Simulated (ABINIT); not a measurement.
An input for ABINIT 10.8.3 (CsSnBr3 (Pm-3m)):

```
acell 3*1.0 Angstrom
rprim 
  5.839005610000 0.000000000000 0.000000000000
  0.000000000000 5.839005610000 0.000000000000
  0.000000000000 0.000000000000 5.839005610000
ntypat 3
znucl 55 50 35
natom 5
typat 1 2 3 3 3
xred 
  0.000000000000 0.000000000000 0.000000000000
  0.500000000000 0.500000000000 0.500000000000
  0.500000000000 0.000000000000 0.500000000000
  0.500000000000 0.500000000000 0.000000000000
  0.000000000000 0.500000000000 0.500000000000
pp_dirpath "pseudos"
pseudos "Cs.upf, Sn.upf, Br.upf"
ecut 38
nspinor 2
ngkpt 2 2 2
nshiftk 1
shiftk 0 0 0
kptopt 1
chksymbreak 0
istwfk *1
occopt 1
irdwfk 1
optdriver 4
nband 354
gwcalctyp 0
ecutsigx 38
symsigma 0
nkptgw 2
kptgw 
  0.5000000000 0.5000000000 0.5000000000
  0.0000000000 0.0000000000 0.0000000000
bdgw 
  77 88
  79 88
ecuteps 3.6
irdscr 1
ppmodel 1
indata_prefix "in"
outdata_prefix "out"
tmpdata_prefix "tmp"
```

```sh
OMP_NUM_THREADS=1 mpirun -n 4 abinit run.abi > log
```

Q: Estimate wall time and host memory on 4 MPI ranks of Arm Neoverse V1, shared host.

It took 7 min; on shared hardware allow 3.5 min to 14 min. Peak host memory was 5.3 GiB.

[Paths, hosts, dates, memory and timing lines, banners, echoed tables and standing remarks are left out of the program output.]

[Logs are printed without paths, hosts, clocks, repeated set-up lines and the standing remarks that a program may print on its own settings, such as how far it seeks lower states.]

[Runs of the session that timed out or met a known fault of the program may be left out.]

[Hosts, paths, dates, database ids (printed as entryN), source tags and the programs' standing remarks are cut or masked in the printed files.]

[G0W0 gaps are taken among the corrected bands and points alone; a level outside them can change the order at an edge.]

[Where the unnamed code stands beside ABINIT at settings called matched, ABINIT's density can come from a denser mesh and the files from another edition; pairs whose starting gaps differed by over 0.03 eV were left out, so agreement reads better than it is.]
